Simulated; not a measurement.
# Angle-resolved view of monolayer T-CdI2, strain -4 %, part 2 of 3

Aim: the bands that angle-resolved photoemission would see on monolayer T-CdI2, strain -4 %, and the vacuum level. Spin–orbit coupling is left out of the bands unless a step names it.

DFT, PBEsol, plane-wave PAW, scalar-relativistic; PAW set soft_1.

So far, gap on the k-mesh (eV): step 2 (relaxation) 2.25.

## Step 3: Bands by layer

The main run: bands along the zone's path, the projected DOS and the planar potential.

Input file input.yaml:

```yaml
crystal:
  lattice:
    - [4.0742400002, 0.0, 0.0]
    - [-2.0371200001, 3.5283953413, 0.0]
    - [0.0, 0.0, 18.4185256]
  atoms:
    - { symbol: I, position: [0.3333333333, 0.6666666667, 0.5954383889] }
    - { symbol: Cd, position: [0.0, 0.0, 0.5] }
    - { symbol: I, position: [0.6666666667, 0.3333333333, 0.4045616111] }
kpoints:
  mp_grid: { grid: [6, 6, 1] }
scf:
  occupations: { method: fermi_dirac, width: 0.02 }
  n_extra_bands: 8
hamiltonian:
  xc: pbesol
  pseudopotentials: { kind: paw, paw: { folder: soft_1 }, xc_functional: pbe }
output:
  forces: true
  write_potential: true
  volumetric_format: []
  dos:
    projected: true
    de: 0.05
    e_range: [-30, 12]
    method: { smearing: { sigma: 0.12, scheme: gaussian } }
  eigenstates:
    kpoints:
      - [0.33333333, 0.33333333, 0.0]
      - [0.31666667, 0.31666667, 0.0]
      - [0.3, 0.3, 0.0]
      - [0.28333333, 0.28333333, 0.0]
      - [0.26666667, 0.26666667, 0.0]
      - [0.25, 0.25, 0.0]
      # [... 40 more points ...]
      - [0.36666667, 0.26666667, 0.0]
      - [0.35, 0.3, 0.0]
    e_range: [-8.0, 6.0]
    unfold:
      supercell_matrix: [[1, 0, 0], [0, 1, 0], [0, 0, 1]]
      layers:
        axis: 3
        edges: [0.187389, 0.428421, 0.467424, 0.532576, 0.571579, 0.812611]
```

The run is started by

```bash
> dft run input.yaml --threads 4 --pin off --max-ram 11264MiB --backend cpu --events-out ev --progress --plain --runs-dir out
```

Numbers of over 12 decimals in the logs are rounded to 6 here.

The log of the run:

```text
[...]
Crystal: 3 atoms, lattice volume = 264.776 Å³
Basis set: ecut = 420 eV, 5161 PW (Γ), exchange–correlation on 60×60×250 points (8 copies of the dense FFT grid, shifted against one another)
Bands: 35, of which v1, the nominal top of the filled ones, is band 27 counted from 1 (26 counted from 0)
Symmetry: 12 space group operations
[...]
k-points: 7 of 36
[...]
SCF iter   8: F=-23050.509129 eV  HF=-23050.509129 eV  |F-HF|=1.63e-8  |Δ(HF+E_count)|=   9.82e-8  Δρ=1.72e-6  dr2=9.36e-9  ethr=1.85e-10  ⟨swp⟩=18.3  Hψ=1904  notcnv=0
SCF 1 converged in 8 iterations: F = -23050.509129 eV  dr2 = 9.36e-9
[...]
NSCF: frozen V_eff on 48 k-points
SCF converged after 8 iterations
Free energy (F): -23050.509129 eV
[...]
Internal energy: -23050.509129 eV  (E = F + TS)
E sigma→0 (E₀):  -23050.509129 eV
Fermi energy:    0.152780 eV
[...]
--- Forces (eV/Å), atoms counted from 1 ---
  atom   1  I      0.00000000     0.00000000     0.06019702
  atom   2  Cd     0.00000000     0.00000000     0.00000000
  atom   3  I      0.00000000    -0.00000000    -0.06019702
  max |Σ_I F_I| component: 1.85e-17 eV/Å
--- Band table (eV; the first three rows and the last of 7) ---
  k-point 0: bands = [... 23 lower, -1.3136, -1.3136, -0.9690, -0.9690, 1.9984, 3.4799, 4.7126, 4.7486, ... 4 higher]
  k-point 1: bands = [... 23 lower, -2.2081, -1.8739, -1.6719, -1.0478, 2.5350, 4.0701, 4.7943, 4.9417, ... 4 higher]
  k-point 2: bands = [... 23 lower, -2.9412, -2.2403, -1.8460, -1.2408, 1.8092, 3.9630, 4.8781, 5.5978, ... 4 higher]
  k-point 6: bands = [... 23 lower, -3.7383, -3.5445, -1.9318, -1.9318, 1.9247, 4.7041, 4.7041, 6.3957, ... 4 higher]
```

Elapsed: 5.8 s, on 4 threads of Arm Neoverse V1, shared host; peak memory 0.62 GiB.

This step gave:

```
free energy                                    : -23050.5091 eV
Fermi energy                                   : 0.1528 eV
zero of energy                                 : valence-band maximum
share of occupied states in no projected shell : 0.0101 of the occupied states in the window
```

A(k,E), total over k along the path and E. Zero: valence-band maximum.

Ten even steps from '_' (0.01 eV⁻¹) to '@' (4.95 eV⁻¹), each cell a mean:
```
++==------==++++**++==++++++====::______..::::::....--==++++
__________________..--..__..::--------------::::--::________
______________________::::::________________________________
______________..::..____________..__________________________
__....::::::::....::::::::::::::..::::..____________________
::::..__________________..____________::::::____..::::::::::
__________________________________________..::::::__________
____________________________________________________________
____________________________________________________________
________________________..__________________________________
______________..--++**%%@@%%**==------::::::::::..__________
==--------==++++----**--::--++**++----------======++++==--==
::::----====----####----------++**++==------::::..__..::::::
____::--::..--++::______________::------------====++==..____
======----==--____________________..--..__________..::++++==
++++----::____________________________::::..________..::==++
______________....______________....______::::----::::______
------::::::::::::::::::::::::::::::::::::::::::::::::::----
____________________________________________________________
____________________________________________________________
____________________________________________________________
____________________________________________________________
```
Columns: k along the path (Å⁻¹) from 0 to 2.43; rows upwards: E (eV) from -6.58 to 5.71.

A(k,E), top over k along the path and E. Zero: valence-band maximum.

Values in eV⁻¹, 12 rows by 16 columns, each cell a mean:
```
0.34 0.26 0.30 0.48 0.51 0.54 0.43 0.48 0.46 0.30 0.30 0.40 0.38 0.29 0.29 0.35
0.01 0.01 0.02 0.03 0.05 0.08 0.24 0.16 0.05 0.04 0.04 0.07 0.10 0.03 0.01 0.01
0.23 0.22 0.22 0.20 0.18 0.22 0.22 0.22 0.21 0.20 0.17 0.03 0.02 0.04 0.18 0.23
0.03 0.02 0.01 0.01 0.01 0.02 0.02 0.02 0.01 0.01 0.06 0.20 0.22 0.20 0.06 0.03
0.01 0.01 0.01 0.01 0.02 0.02 0.03 0.03 0.02 0.02 0.01 0.02 0.02 0.01 0.01 0.01
0.03 0.03 0.05 0.08 0.37 0.68 1.03 0.82 0.41 0.34 0.32 0.29 0.25 0.09 0.03 0.02
0.56 0.57 0.67 0.84 0.84 0.86 0.49 0.70 1.02 0.72 0.58 0.53 0.47 0.56 0.59 0.56
0.23 0.42 0.48 0.56 0.36 0.07 0.09 0.08 0.17 0.46 0.37 0.41 0.49 0.54 0.49 0.24
0.65 0.45 0.31 0.09 0.03 0.02 0.02 0.02 0.02 0.06 0.27 0.27 0.22 0.25 0.36 0.65
0.22 0.22 0.21 0.21 0.21 0.21 0.20 0.21 0.21 0.21 0.21 0.24 0.29 0.27 0.22 0.22
0.01 0.01 0.01 0.01 0.01 0.01 0.01 0.01 0.01 0.01 0.01 0.02 0.02 0.02 0.02 0.01
0.00 0.00 0.00 0.00 0.00 0.00 0.00 0.00 0.00 0.00 0.00 0.00 0.00 0.00 0.00 0.00
```
Columns: k along the path (Å⁻¹) from 0 to 2.43; rows upwards: E (eV) from -6.58 to 5.71.

A(k,E), middle over k along the path and E. Zero: valence-band maximum.

Values in eV⁻¹, 12 rows by 16 columns, each cell a mean:
```
0.47 0.32 0.31 0.38 0.31 0.24 0.08 0.16 0.25 0.19 0.20 0.24 0.21 0.23 0.36 0.49
0.01 0.02 0.02 0.03 0.04 0.04 0.11 0.08 0.04 0.03 0.03 0.05 0.07 0.02 0.01 0.01
0.24 0.24 0.24 0.23 0.19 0.18 0.18 0.18 0.20 0.24 0.20 0.03 0.02 0.04 0.19 0.24
0.03 0.02 0.01 0.01 0.01 0.01 0.01 0.01 0.01 0.01 0.07 0.23 0.25 0.21 0.06 0.03
0.01 0.01 0.01 0.01 0.01 0.01 0.01 0.01 0.01 0.01 0.01 0.01 0.01 0.01 0.01 0.01
0.01 0.01 0.02 0.02 0.07 0.12 0.18 0.15 0.07 0.06 0.05 0.05 0.05 0.02 0.01 0.01
0.23 0.20 0.19 0.21 0.21 0.20 0.10 0.15 0.25 0.21 0.20 0.20 0.18 0.19 0.21 0.23
0.07 0.16 0.23 0.22 0.12 0.02 0.03 0.02 0.06 0.15 0.12 0.18 0.23 0.26 0.23 0.07
0.31 0.22 0.11 0.04 0.02 0.02 0.01 0.02 0.02 0.04 0.13 0.11 0.09 0.10 0.16 0.31
0.23 0.22 0.22 0.23 0.24 0.24 0.23 0.24 0.24 0.24 0.23 0.23 0.24 0.24 0.22 0.23
0.01 0.01 0.01 0.01 0.01 0.01 0.01 0.01 0.01 0.01 0.01 0.01 0.02 0.02 0.01 0.01
0.00 0.00 0.00 0.00 0.00 0.00 0.00 0.00 0.00 0.00 0.00 0.00 0.00 0.00 0.00 0.00
```
Columns: k along the path (Å⁻¹) from 0 to 2.43; rows upwards: E (eV) from -6.58 to 5.71.

Peaks of A(k,E) at the labelled points: for each region the eleven nearest the zero at most, each over 6 % of that point's highest, and the highest may be left out; weight and spread sum the levels within three half widths or 0.3 eV, so near peaks share levels. Peaks of the spectral function, the first 40 of 65 rows:

```csv
point,weight on,E (eV),A (1/eV),weight near the peak,rms spread of levels (eV)
K,total,-4.1,3.992,1,0
K,total,-2.76,8.479,3,0.091
K,total,-2.58,5.193,3,0.091
K,total,-0.96,7.963,2,0
K,total,2.9,3.951,1,0
K,total,5.68,7.871,2,0
K,top,-4.1,0.883,0.22,0
K,top,-2.76,2.468,0.932,0.094
K,top,-2.58,1.781,0.932,0.094
K,top,-0.96,2.522,0.634,0
K,top,2.9,1.059,0.268,0
K,top,5.68,1.87,0.475,0
K,middle,-4.1,0.978,0.246,0
K,middle,-2.78,1.436,0.39,0.052
K,middle,-0.96,1.042,0.262,0
K,middle,2.9,1.105,0.28,0
K,middle,5.68,2.625,0.667,0
Γ,total,-3.92,3.988,1,0
Γ,total,-1.4,4.057,1,0
Γ,total,-0.34,8.36,2,0
Γ,total,0,8.379,2,0
Γ,total,2.96,3.996,1,0
Γ,total,4.44,4.016,1,0
Γ,total,5.7,7.722,2,0.018
Γ,top,-3.92,0.945,0.237,0
Γ,top,-1.4,1.234,0.303,0
Γ,top,-0.34,3.011,0.721,0
Γ,top,0,3.038,0.726,0
Γ,top,2.96,0.966,0.241,0
Γ,top,4.44,1.062,0.265,0
Γ,top,5.7,2.149,0.559,0.018
Γ,middle,-3.92,1.091,0.274,0
Γ,middle,-1.4,0.368,0.091,0
Γ,middle,-0.34,0.385,0.088,0
Γ,middle,0,0.622,0.151,0
Γ,middle,2.96,0.796,0.2,0
Γ,middle,4.44,0.506,0.126,0
Γ,middle,5.7,0.267,0.06,0.018
M,total,-4.3,4.025,1,0
M,total,-3.5,4.026,1,0
```

The DOS has structure finer than the step of the table below, so its rows give means over 1 eV, whole bins alone (the curve runs from -14.3 to 7.20 eV). Peaks (eV: height): total -11.8: 9.92, -7.6: 27.6, 5.9: 7.02, 6.7: 8.38; I 5p -3.2: 2.50, -2.0: 5.06, -1.3: 4.10, -0.9: 6.46; Cd 4d -7.6: 26.8; I 5s -11.8: 9.36; Cd 5s -4.1: 1.48, 2.3: 0.363, 2.8: 2.26, 3.5: 1.23.

* holds the states left over by the projection beside any projected weight of its own. DOS against E, zero at the valence-band maximum; means over each step; values in states/eV/cell:

```csv
E (eV),total,I 5p,Cd 4d,I 5s,Cd 5s,Cd 5p*
-13,0.0405,3.1e-4,0,0.0329,0.00727,0
-12,3.93,0.0292,0.112,3.65,0.135,0.00650
-11,0.0288,1.5e-4,0.00105,0.0274,5.0e-5,6.5e-5
-10,0,0,0,0,0,0
-9,0,0,0,0,0,0
-8,7.75,0.165,7.51,0.0571,0.00681,0.00800
-7,2.25,0.0362,2.16,0.0496,0.00182,0.00156
-6,0,0,0,0,0,0
-5,0.00347,0.00211,1.3e-4,5.2e-5,0.00117,1.7e-5
-4,2.08,1.26,0.0347,0.106,0.660,0.0154
-3,1.40,1.33,0.0147,0.00633,2.9e-4,0.0540
-2,2.78,2.63,0.0244,0.00946,0.0163,0.105
-1,4.62,4.42,0.101,0.00687,0.0154,0.0767
0,1.12,1.08,0.0282,4.4e-5,4.1e-5,0.00559
1,0,0,0,0,0,0
2,0.167,0.0580,3.0e-4,0.00178,0.0933,0.0135
3,1.59,0.599,0.00125,0.0309,0.793,0.161
4,0.286,0.0950,8.7e-5,0.0115,0.121,0.0578
5,1.51,0.0513,1.2e-4,0.00358,0.0322,1.43
6,3.78,0.0888,6.7e-4,0.00291,0.0214,3.67
```

This run's widths, added to any smearing of the DOS itself: Gaussian 0.1 eV, Lorentzian 0.1 eV. Intensity against binding energy, zero at the valence-band maximum; values in % of the maximum within 13 eV:

```csv
binding energy (eV),21.2 eV,150 eV,400 eV,1486.7 eV,9251.7 eV
-1,0.687,0.150,0.0455,0.0818,0.195
0,23.3,4.67,1.21,2.43,6.23
1,84.3,17.2,4.45,8.87,22.8
2,72.8,14.8,3.46,7.31,19.7
3,29.2,6.03,1.45,3.00,8.00
4,36.1,15.6,2.75,5.24,17.8
5,0.749,0.301,0.157,0.201,0.331
6,0.423,0.248,0.315,0.331,0.229
7,1.64,1.38,2.48,2.49,1.11
8,6.53,5.22,10.1,10.2,4.08
9,0.314,0.326,0.420,0.431,0.284
10,0.130,0.327,0.164,0.185,0.315
11,-,1.34,0.214,0.312,1.34
12,-,50.3,5.47,9.19,50.3
13,-,0.781,0.110,0.167,0.780
14,-,0.201,0.0401,0.0551,0.201
```

Maxima picked by a test of local sharpness, so broad peaks and shoulders can be missing; peaks within 0.45 eV of a curve's cut are left out. Valence peaks, by row:

```csv
photon energy (eV),binding energy (eV),height (% of the maximum within 13 eV),main shell,its share (%)
21.2,7.628,61.34,Cd 4d,88.17
21.2,4.028,36.3,I 5p,99.29
21.2,3.128,36.59,I 5p,99.49
21.2,2.878,28.8,I 5p,99.38
21.2,1.978,73.58,I 5p,99.56
21.2,1.228,65.15,I 5p,99.63
21.2,0.8282,100,I 5p,99.44
21.2,0.3282,38.2,I 5p,99.54
150,11.78,100,I 5s,98.67
150,7.578,51.1,Cd 4d,91.66
150,3.978,15.72,I 5p,44.88
150,3.128,7.53,I 5p,95.24
150,2.878,5.962,I 5p,94.56
150,1.978,14.92,I 5p,96.7
150,0.8282,20.3,I 5p,96.53
400,11.78,11.38,I 5s,86.81
400,7.628,100,Cd 4d,99.43
400,0.8282,5.272,I 5p,83.43
1487,11.78,18.75,I 5s,91.6
1487,7.628,100,Cd 4d,98.86
1487,4.028,5.26,I 5p,66.27
1487,1.978,7.378,I 5p,96.03
1487,0.8282,10.52,I 5p,91.46
9252,11.78,100,I 5s,98.8
9252,7.578,39.69,Cd 4d,88.13
9252,3.978,17.86,I 5p,53.22
9252,3.128,10,I 5p,96.58
9252,2.878,7.901,I 5p,96.13
9252,1.978,19.91,I 5p,97.65
9252,1.228,17.47,I 5p,98.58
9252,0.8282,26.99,I 5p,97.77
```

[end of part 2 of 3]

[Logs are printed without paths, hosts, clocks, repeated set-up lines and the standing remarks that a program may print on its own settings, such as how far it seeks lower states.]

[Hosts, paths, dates, database ids (printed as entryN), source tags and the programs' standing remarks are cut or masked in the printed files.]

[Maps of the electrostatic potential energy from the program leave out the sawtooth potential of an applied field or a dipole correction, so their vacuum need not be flat; work functions include it.]
